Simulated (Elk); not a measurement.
**BeS: second-harmonic generation and kin**

How strongly does BeS double the frequency of light? The cell comes from an older database entry, whose edges can differ from later determinations, mostly by under a per cent.

Program: Elk 11.2.3 (patched build). Level of theory: DFT, PBE, all-electron APW+lo, Dirac cores, scalar-relativistic bands, independent-particle optical response without local fields. Results are calculated unless marked as measured.

The database entry behind the starting cell differs from later determinations by our own check (0.1 to 0.3 % short, probably kX units), so it need not match the best structure at ambient conditions.

### 1. Set-up

Symmetry: F-43m, No. 216, cubic system. The conventional cell has a = 4.850 Å, b = 4.850 Å, c = 4.850 Å, α = 90.00°, β = 90.00°, γ = 90.00°. Nearest to S lie 4 Be at 2.10 Å. Nearest to Be lie 4 S at 2.10 Å. Farther neighbours and most contacts between anions are not listed.

As a file:

```cif
data_structure
_symmetry_space_group_name_H-M 'P 1'
_symmetry_Int_Tables_number 1
_cell_length_a 3.4295
_cell_length_b 3.4295
_cell_length_c 3.4295
_cell_angle_alpha 60.000
_cell_angle_beta 60.000
_cell_angle_gamma 60.000
_cell_volume 28.52
loop_
_atom_site_label
_atom_site_type_symbol
_atom_site_fract_x
_atom_site_fract_y
_atom_site_fract_z
_atom_site_occupancy
S1 S 0.75000 0.75000 0.75000 1
Be2 Be 0.00000 0.00000 0.00000 1
```

### 2. Ground state

First the ground state: is it a metal or has it a gap?

This step: DFT, PBE, all-electron APW+lo, Dirac cores, scalar-relativistic bands, ground state (Elk 11.2.3 (patched build)).

The input, elk.in:

```
tasks
  0
  120

xctype
  20

nempty
  14

lorbcnd
  .true.

rgkmax
  7.0

swidth
  0.0018375

maxscl
  100

epsengy
  1e-05

sppath
  './'

avec
  0.000000000000 4.582585852217 4.582585852217
  4.582585852217 0.000000000000 4.582585852217
  4.582585852217 4.582585852217 0.000000000000

atoms
  2
  'S.in'
  1
  0.750000000000 0.750000000000 0.750000000000   0.000 0.000 0.000
  'Be.in'
  1
  0.000000000000 0.000000000000 0.000000000000   0.000 0.000 0.000

ngridk
  12 12 12
```

On the command line:

```sh
OMP_NUM_THREADS=4 elk
```

Numbers of over 12 decimals in the logs are rounded to 6 here.

Log:

```text
┌─────────────────────────┐
│ Elk code version 11.2.3 │
└─────────────────────────┘

All units are atomic (Hartree, Bohr, etc.)

┌─────────────────────────────────────────────────┐
│ Ground-state run starting from atomic densities │
└─────────────────────────────────────────────────┘

Lattice vectors :
   0.000000000       4.582585852       4.582585852
   4.582585852       0.000000000       4.582585852
   4.582585852       4.582585852       0.000000000

Reciprocal lattice vectors :
 -0.6855502013      0.6855502013      0.6855502013
[...]
interstitial                :    2.654970981
 muffin-tins (core leakage)
  species : 1 (S)
   atom 1                    :    14.56465204     (  0.9646455532E-04)
  species : 2 (Be)
   atom 1                    :    2.780376982     (  0.1384968965E-02)
 total in muffin-tins        :    17.34502902
 total calculated charge     :    19.99848960
 total charge                :    20.00000000
 error                       :   0.1510399457E-02

┌──────────────────────────────┐
│ Self-consistent loop stopped │
└──────────────────────────────┘

Warning : core states of species 2 leak from the muffin-tin :   0.1384968965E-02

Wrote STATE.OUT
[key lines of the parts left out:]
total energy                :     -414.04527460862
```

Run time: 14 s. Hardware: 4 threads of Arm Neoverse V2, shared host; peak memory 0.1 GiB.

Numbers from this step:

```
total energy           : -414.0 Ha
Fermi energy           : 5.131 eV
DOS at the Fermi level : 2.00e-9 states/eV/cell
gap on the k-mesh      : 3.121 eV
direct gap on the mesh : 5.695 eV
```

There is a gap, 3.12 eV on this mesh (points off the mesh can give less).

### 3. Independent particles

With the density converged, the vertical transitions are summed over the zone.

This step: DFT, PBE, all-electron APW+lo, Dirac cores, scalar-relativistic bands, independent-particle optical response without local fields (Elk 11.2.3 (patched build)).

Edit elk.in of step 2 so:

```diff
@@ -1,4 +1,6 @@
 tasks
-  0
-  120
+  121
+
+optcomp
+  1 1
 
@@ -17,9 +19,7 @@
 swidth
-  0.0018375
+  0.0055124
 
-maxscl
-  100
-
-epsengy
-  1e-05
+wplot
+  400 100 0
+  0.0 0.80849
```

On the command line:

```sh
OMP_NUM_THREADS=4 elk
```

Log:

```text
┌─────────────────────────────────┐
│ Elk code version 11.2.3 started │
└─────────────────────────────────┘

Info(readinput): the functional depends on the density's gradient
 muffin-tin radial points multiplied by    2.00000
 (not where nrmtscf is given)

┌────────────────────┐
│ Current task : 121 │
└────────────────────┘
Info(checkmt): changed muffin-tin radius of species 1 (S) from   2.2000 to   2.1552
Info(checkmt): changed muffin-tin radius of species 2 (Be) from   1.8000 to   1.7634

Info(findsymcrys): atomic basis shift (lattice) :
  0.2500000000      0.2500000000      0.2500000000
See GEOMETRY.OUT for new atomic positions

Info(dielectric):
 dielectric tensor written to EPSILON_ij.OUT
 optical conductivity written to SIGMA_ij.OUT
 for components
  i = 1, j = 1

┌──────────────────┐
│ Elk code stopped │
└──────────────────┘
```

Run time: 1.4 s. Hardware: 4 threads; peak memory 0.04 GiB.

Read-outs, printed or worked out from the files:

- electronic dielectric constant ε∞, mean over x, y and z (by symmetry where fewer were run): 5.540
- main peak of Im epsilon, first axis: 6.939 eV

Values under the direct gap are tails of Lorentzian lines. The Im ε, E ∥ x by photon energy; read off at these points:

| photon energy (eV) | Im ε, E ∥ x |
| --- | --- |
| 0 | 0 |
| 1 | 0.0254 |
| 2 | 0.0578 |
| 3 | 0.110 |
| 4 | 0.222 |
| 5 | 0.620 |
| 6 | 8.34 |
| 7 | 18.5 |
| 8 | 9.81 |
| 9 | 5.78 |
| 10 | 3.95 |
| 11 | 1.81 |
| 12 | 2.35 |
| 13 | 1.22 |
| 14 | 0.878 |
| 15 | 0.821 |
| 16 | 0.498 |
| 17 | 0.588 |
| 18 | 0.312 |
| 19 | 0.348 |
| 20 | 0.388 |
| 21 | 0.167 |

The Im ε, E ∥ x has its highest peak at 6.93 eV. 

### 4. Second-harmonic generation

The second-order response, which needs sums over three bands.

This step: DFT, PBE, all-electron APW+lo, Dirac cores, scalar-relativistic bands, independent-particle second-harmonic generation (Elk 11.2.3 (patched build)).

Edit elk.in of step 3 so:

```diff
@@ -1,6 +1,6 @@
 tasks
-  121
+  125
 
 optcomp
-  1 1
+  1 2 3
 
@@ -19,7 +19,7 @@
 swidth
-  0.0055124
+  0.0018375
 
 wplot
-  400 100 0
-  0.0 0.80849
+  240 100 0
+  0.0 0.2205
```

On the command line:

```sh
OMP_NUM_THREADS=4 elk
```

Log:

```text
┌─────────────────────────────────┐
│ Elk code version 11.2.3 started │
└─────────────────────────────────┘

Info(readinput): the functional depends on the density's gradient
 muffin-tin radial points multiplied by    2.00000
 (not where nrmtscf is given)

┌────────────────────┐
│ Current task : 125 │
└────────────────────┘
Info(checkmt): changed muffin-tin radius of species 1 (S) from   2.2000 to   2.1552
Info(checkmt): changed muffin-tin radius of species 2 (Be) from   1.8000 to   1.7634

Info(findsymcrys): atomic basis shift (lattice) :
  0.2500000000      0.2500000000      0.2500000000
See GEOMETRY.OUT for new atomic positions

Info(nonlinopt):
 Following the convention in Phys. Rev. B 48, 11705 (1993) and
 Phys. Rev. B 53, 10751 (1996), the second-order response
 functions χ_II(-2ω;ω,ω), η_II(-2ω;ω,ω) and i/2ω σ_II(-2ω;ω,ω)
 were written to the files CHI_II_2WWW_abc.OUT,
 ETA_II_2WWW_abc.OUT and SIGMA_II_2WWW_abc.OUT, respectively

 The total second-order response function χ(-2ω;ω,ω) was
 written to the file CHI_2WWW_abc.OUT

 This was done for Cartesian components :
  a = 1, b = 2, c = 3

┌──────────────────┐
│ Elk code stopped │
└──────────────────┘
```

It took 1.4 s on 4 threads; peak memory 0.04 GiB.

Read-outs, printed or worked out from the files:

```
largest chi(2) component at low energy : 5.729 pm/V
largest chi(2) at a resonance          : 158.8 pm/V
```

Table of |χ(2)(−2ω;ω,ω)|, xyz by pump photon energy:

pump photon energy (eV), |χ(2)(−2ω;ω,ω)|, xyz (pm/V) and a bar:
```
      0.2          6 
      0.4          6 
      0.6          6 
      0.8          6 
      1.0          6 
      1.2          7 
      1.4          7 
      1.6          8 #
      1.8          9 #
      2.0         10 #
      2.2         11 #
      2.4         13 ##
      2.6         15 ###
      2.8         16 ###
      3.0         72 ##################
      3.2         75 ###################
      3.4         45 ###########
      3.6         70 ##################
      3.8        104 ###########################
      4.0        114 ##############################
      4.2         57 ##############
      4.4         65 ################
      4.6         28 ######
      4.8         11 #
      5.0         24 #####
      5.2         20 ####
      5.4         22 #####
      5.6         52 #############
      5.8        101 ##########################
```

### 5. Outcome

- electronic dielectric constant ε∞, mean over x, y and z (by symmetry where fewer were run) (independent particles): 5.54
- main peak of Im epsilon, first axis: 6.94 eV
- largest chi(2) component at low energy (second-harmonic generation, xyz): 5.73 pm/V

In words: The largest component at low energy is 5.73 pm/V; the highest resonance of the components run reaches 159 pm/V on the program's fine grid, a height that hangs on mesh and broadening. Excitons and phonon-assisted transitions are missing, and so are local fields; PBE gaps are as a rule too small, which pulls the onset down and ε∞ up. The sum runs over mesh points, so small or evenly spaced maxima can still be ripples of the mesh. These are independent-particle sums without local fields or excitons, and a gap that is too small makes χ(2) too large.

[Machine, clock and banner lines and Python warnings are left out of the logs.]

[Logs are printed without paths, hosts, clocks, repeated set-up lines and the standing remarks that a program may print on its own settings, such as how far it seeks lower states.]

[Hosts, paths, dates, database ids (printed as entryN), source tags and the programs' standing remarks are cut or masked in the printed files.]
